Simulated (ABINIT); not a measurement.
# Quasiparticle gap of CaF2 (Fluorite) in ABINIT

Aim: the G0W0 gap of CaF2 (Fluorite) on PBE, step by step.

Calculated with ABINIT 10.8.3; PBE and many-body steps on it, plane waves.

This is a report of a sequence of runs, with most program output left out.

## Step 1: Set-up

The structure is cubic, space group Fm-3m (No. 225). The conventional cell has a = 5.462 Å, b = 5.462 Å, c = 5.462 Å, α = 90.00°, β = 90.00°, γ = 90.00°. Nearest to Ca lie 8 F at 2.37 Å. Nearest to F lie 4 Ca at 2.37 Å. Farther neighbours and most contacts between anions are not listed.

The cell and positions come from the Crystallography Open Database and are kept as given unless a step says otherwise.

## Step 2: Ground state

This step: ABINIT 10.8.3; DFT, PBE, plane waves, norm-conserving pseudopotentials.

The ground-state density comes first.

File run.abi:

```
acell 3*1.0 Angstrom
rprim 
  -0.000000000000 2.731000000000 2.731000000000
  2.731000000000 0.000000000000 2.731000000000
  2.731000000000 2.731000000000 -0.000000000000
ntypat 2
znucl 20 9
natom 3
typat 1 2 2
xred 
  0.000000000000 0.000000000000 0.000000000000
  0.250000000000 0.250000000000 0.250000000000
  0.750000000000 0.750000000000 0.750000000000
pp_dirpath "pseudos"
pseudos "Ca.upf, F.upf"
ecut 36
ngkpt 6 6 6
nshiftk 1
shiftk 0 0 0
kptopt 1
chksymbreak 0
nband 17
occopt 1
tolvrs 1e-10
nstep 60
prtwf 0
optforces 0
optstress 0
indata_prefix "in"
outdata_prefix "out"
tmpdata_prefix "tmp"
```

Started as:

```console
$ OMP_NUM_THREADS=1 mpirun -n 8 abinit run.abi > log
```

Elapsed: 3.8 s, on 8 MPI ranks of AMD EPYC 9R45, shared host; peak memory 0.62 GiB; 29 s of CPU time.

Numbers from this step:

- total energy: -2402.3501 eV
- gap: 7.332 eV
- k of the valence top: 0.5, 0.5, 0
- k of the conduction bottom: 0, 0, 0
- least direct gap: 7.585 eV

The gap is indirect, with the least direct gap 0.25 eV higher.

## Step 3: Bands along the symmetry lines

The cheap functional maps the bands first; the places of the edges decide which points the dearer methods must see.

File run.abi:

```
acell 3*1.0 Angstrom
rprim 
  -0.000000000000 2.731000000000 2.731000000000
  2.731000000000 0.000000000000 2.731000000000
  2.731000000000 2.731000000000 -0.000000000000
ntypat 2
znucl 20 9
natom 3
typat 1 2 2
xred 
  0.000000000000 0.000000000000 0.000000000000
  0.250000000000 0.250000000000 0.250000000000
  0.750000000000 0.750000000000 0.750000000000
pp_dirpath "pseudos"
pseudos "Ca.upf, F.upf"
ecut 36
iscf -2
irdden 1
kptopt 0
nkpt 50
kpt 
  0.00000000 0.00000000 0.00000000
  0.06250000 0.00000000 0.06250000
  0.12500000 0.00000000 0.12500000
  0.18750000 0.00000000 0.18750000
  0.25000000 0.00000000 0.25000000
  0.31250000 0.00000000 0.31250000
  0.37500000 0.00000000 0.37500000
  0.43750000 0.00000000 0.43750000
  0.50000000 0.00000000 0.50000000
  0.51562500 0.03125000 0.51562500
  0.53125000 0.06250000 0.53125000
  0.54687500 0.09375000 0.54687500
  0.56250000 0.12500000 0.56250000
  0.57812500 0.15625000 0.57812500
  0.59375000 0.18750000 0.59375000
  0.60937500 0.21875000 0.60937500
  0.62500000 0.25000000 0.62500000
  0.37500000 0.37500000 0.75000000
  0.32812500 0.32812500 0.65625000
  0.28125000 0.28125000 0.56250000
  0.23437500 0.23437500 0.46875000
  0.18750000 0.18750000 0.37500000
  0.14062500 0.14062500 0.28125000
  0.09375000 0.09375000 0.18750000
  0.04687500 0.04687500 0.09375000
  0.00000000 0.00000000 0.00000000
  0.06250000 0.06250000 0.06250000
  0.12500000 0.12500000 0.12500000
  0.18750000 0.18750000 0.18750000
  0.25000000 0.25000000 0.25000000
  0.31250000 0.31250000 0.31250000
  0.37500000 0.37500000 0.37500000
  0.43750000 0.43750000 0.43750000
  0.50000000 0.50000000 0.50000000
  0.50000000 0.46875000 0.53125000
  0.50000000 0.43750000 0.56250000
  0.50000000 0.40625000 0.59375000
  0.50000000 0.37500000 0.62500000
  0.50000000 0.34375000 0.65625000
  0.50000000 0.31250000 0.68750000
  0.50000000 0.28125000 0.71875000
  0.50000000 0.25000000 0.75000000
  0.50000000 0.21875000 0.71875000
  0.50000000 0.18750000 0.68750000
  0.50000000 0.15625000 0.65625000
  0.50000000 0.12500000 0.62500000
  0.50000000 0.09375000 0.59375000
  0.50000000 0.06250000 0.56250000
  0.50000000 0.03125000 0.53125000
  0.50000000 0.00000000 0.50000000
istwfk *1
nband 19
nbdbuf 2
tolwfr 1e-08
nstep 40
prtwf 0
prtvol 0
indata_prefix "in"
outdata_prefix "out"
tmpdata_prefix "tmp"
```

Wall time 5.1 s (8 MPI ranks); peak memory 0.57 GiB; 39 s of CPU time.

Numbers from this step:

- gap: 7.332 eV
- k of the valence top: 0.5, 0, 0.5
- k of the conduction bottom: 0, 0, 0
- least direct gap: 7.585 eV

The gap is 7.332 eV, as in the run before at this level.

The electronic bands at the labelled points (eV, zero at the top of the highest filled band):

```tsv
point	band 9	band 10	band 11	band 12	band 13	band 14	band 15	band 16
Γ	-2.09	-0.25	-0.25	-0.25	7.33	9.19	9.19	11.23
halfway	-1.60	-1.13	-0.25	-0.25	8.63	9.51	9.61	10.51
X	-1.64	-0.36	-0.36	0.00	8.14	9.54	10.10	10.88
halfway	-1.60	-0.43	-0.38	-0.02	8.22	9.59	10.02	10.67
U	-1.49	-0.64	-0.44	-0.10	8.40	9.73	9.83	10.36
jump to K	-1.49	-0.64	-0.44	-0.10	8.40	9.73	9.83	10.36
halfway	-1.33	-1.17	-0.80	-0.22	8.82	9.29	9.58	10.57
Γ	-2.09	-0.25	-0.25	-0.25	7.33	9.19	9.19	11.23
halfway	-1.67	-0.81	-0.50	-0.50	8.63	9.30	9.30	10.85
L	-1.28	-1.23	-0.83	-0.83	9.40	9.40	9.77	10.77
halfway	-1.26	-0.96	-0.49	-0.42	8.75	9.58	9.88	10.33
W	-1.03	-1.03	-0.27	-0.09	8.47	9.76	9.95	9.95
halfway	-1.47	-0.56	-0.32	-0.04	8.29	9.64	9.95	10.48
X	-1.64	-0.36	-0.36	0.00	8.14	9.54	10.10	10.88
```

## Step 4: Empty states on the mesh, 4×4×4 mesh, 86 bands

The sums over transitions need many empty states on a uniform mesh; this step solves for them.

File run.abi:

```
acell 3*1.0 Angstrom
rprim 
  -0.000000000000 2.731000000000 2.731000000000
  2.731000000000 0.000000000000 2.731000000000
  2.731000000000 2.731000000000 -0.000000000000
ntypat 2
znucl 20 9
natom 3
typat 1 2 2
xred 
  0.000000000000 0.000000000000 0.000000000000
  0.250000000000 0.250000000000 0.250000000000
  0.750000000000 0.750000000000 0.750000000000
pp_dirpath "pseudos"
pseudos "Ca.upf, F.upf"
ecut 36
ngkpt 4 4 4
nshiftk 1
shiftk 0 0 0
kptopt 1
chksymbreak 0
irdden 1
istwfk *1
nband 86
prtvol 0
optdriver 6
gwr_task "HDIAGO"
paral_kgb 0
occopt 1
indata_prefix "in"
outdata_prefix "out"
tmpdata_prefix "tmp"
```

The job ended after 9.7 s (8 MPI ranks; peak memory 3.9 GiB).

This step gave:

```
gap                                                           : 7.332 eV
k of the valence top                                          : 0.5, 0.5, 0
k of the conduction bottom                                    : 0, 0, 0
least direct gap                                              : 7.585 eV
k points computed                                             : 8
lowest point of the top converged band, above the valence top : 73.7226 eV
```

On this mesh the gap is 7.332 eV.

## Step 5: Screening, 4×4×4 mesh, 78 bands, screening to 136.1 eV

The RPA dielectric matrix is built and inverted for each q.

This step: RPA screening on PBE, plane waves, norm-conserving pseudopotentials.

Edit run.abi of step 4 so:

```diff
@@ -21,10 +21,11 @@
 chksymbreak 0
-irdden 1
 istwfk *1
-nband 86
-prtvol 0
-optdriver 6
-gwr_task "HDIAGO"
-paral_kgb 0
 occopt 1
+irdwfk 1
+optdriver 3
+nband 78
+ecuteps 5
+inclvkb 2
+awtr 1
+symchi 1
 indata_prefix "in"
```

It took 5.6 s on 8 MPI ranks; peak memory 1.2 GiB.

Numbers from this step:

```
ε∞ with local fields, on this mesh, along the program's q direction : 2.179
the same without local fields                                       : 2.355
plasma frequency                                                    : 28.50 eV
plane waves in the screening matrix                                 : 137
```

Local fields lower ε∞ by 7 %. On a Γ-centred mesh this coarse the value itself is usually too large, while a short band sum pulls it down.

## Step 6: Self-energy, 4×4×4 mesh, 78 bands, screening to 136.1 eV

The self-energy is evaluated for the states that the input lists, and the levels follow from it, in one-shot runs by the linearised quasiparticle equation.

This step: G0W0 on PBE, plane waves, norm-conserving pseudopotentials.

Edit run.abi of step 5 so:

```diff
@@ -24,8 +24,17 @@
 irdwfk 1
-optdriver 3
+optdriver 4
 nband 78
+gwcalctyp 0
+ecutsigx 36
+symsigma 1
+nkptgw 2
+kptgw 
+  0.5000000000 0.5000000000 0.0000000000
+  0.0000000000 0.0000000000 0.0000000000
+bdgw 
+  10 14
+  10 15
 ecuteps 5
-inclvkb 2
-awtr 1
-symchi 1
+irdscr 1
+ppmodel 1
 indata_prefix "in"
```

It took 2.9 s on 8 MPI ranks; peak memory 0.16 GiB.

This step gave:

* G0W0 gap on the points computed: 10.24 eV
* starting gap on the mesh: 7.332 eV
* k of the valence top: 0.5, 0.5, 0
* k of the conduction bottom: 0, 0, 0
* Z at the valence top: 0.819
* Z at the conduction bottom: 0.892
* least direct G0W0 gap on the computed points: 10.56 eV

The gap on the mesh goes from 7.33 eV to 10.24 eV, a correction of +2.90 eV.

Limits: finite bands, cutoff and mesh; coarse k mesh. v1 is the top filled band, c1 the lowest empty one. The levels before and after the correction (eV, zero at the valence-band top of each column):

```tsv
	conduction bottom	valence top
Kohn-Sham	7.33	0.00
G0W0	10.24	0.00
```

```tsv
	level	energy (eV)
Kohn-Sham	(0.5 0.5 0) v3-v2	-0.358
Kohn-Sham	(0.5 0.5 0) v1	0.000
Kohn-Sham	(0.5 0.5 0) c1	8.145
Kohn-Sham	(0.5 0.5 0) c2	9.541
Kohn-Sham	Γ v3-v1	-0.253
Kohn-Sham	Γ c1	7.332
Kohn-Sham	Γ c2-c3	9.190
G0W0	(0.5 0.5 0) v3-v2	-0.410
G0W0	(0.5 0.5 0) v1	0.000
G0W0	(0.5 0.5 0) c1	12.556
G0W0	(0.5 0.5 0) c2	14.849
G0W0	Γ v3-v1	-0.324
G0W0	Γ c1	10.236
G0W0	Γ c2-c3	14.461
```

## Step 7: Where the time went

Times are wall times on 8 MPI ranks of AMD EPYC 9R45, shared host, good to a factor of about two.

```tsv
step	time	share	memory (GiB)
ground state	3.8 s	14 %	0.62
bands along the symmetry lines	5.1 s	19 %	0.57
empty states on the mesh	9.7 s	36 %	3.9
screening	5.6 s	21 %	1.2
self-energy	2.9 s	11 %	0.16
```

## Step 8: What came out

```
PBE gap              : 7.33 eV, indirect
G0W0 gap on the mesh : 10.24 eV
GW settings          : 4×4×4 mesh, 78 bands, screening to 136.1 eV, Godby-Needs plasmon pole
known limits         : not at the basis limit; coarse k mesh
```

G0W0 moves the gap on the mesh from 7.33 eV to 10.24 eV (+2.90 eV), with Z of 0.82 and 0.89 at the edges. Local fields lower the RPA ε∞ on this mesh from 2.36 to 2.18; a Γ-centred mesh this coarse tends to raise both, most where the direct gap is narrow, while a short band sum lowers them. Only 2 of the mesh's irreducible points were corrected, so a valley elsewhere could overtake. The dearest step here is «empty states on the mesh». Bands and cutoff are finite, so the gap is not at the basis limit. The miss can reach some tenths of an eV and take either sign; the mesh is an error of its own. In the G0W0 run levels were corrected at 2 k points alone, so a gap called «on the mesh» is the least over those, and an edge elsewhere would be missed. The 4×4×4 mesh is coarse for this cell, which bears on the long-range parts of exchange and screening.

[Paths, hosts, dates, memory and timing lines, banners, echoed tables and standing remarks are left out of the program output.]

[Logs are printed without paths, hosts, clocks, repeated set-up lines and the standing remarks that a program may print on its own settings, such as how far it seeks lower states.]

[Runs of the session that timed out or met a known fault of the program may be left out.]

[Hosts, paths, dates, database ids (printed as entryN), source tags and the programs' standing remarks are cut or masked in the printed files.]

[G0W0 gaps are taken among the corrected bands and points alone; a level outside them can change the order at an edge.]

[Where the unnamed code stands beside ABINIT at settings called matched, ABINIT's density can come from a denser mesh and the files from another edition; pairs whose starting gaps differed by over 0.03 eV were left out, so agreement reads better than it is.]
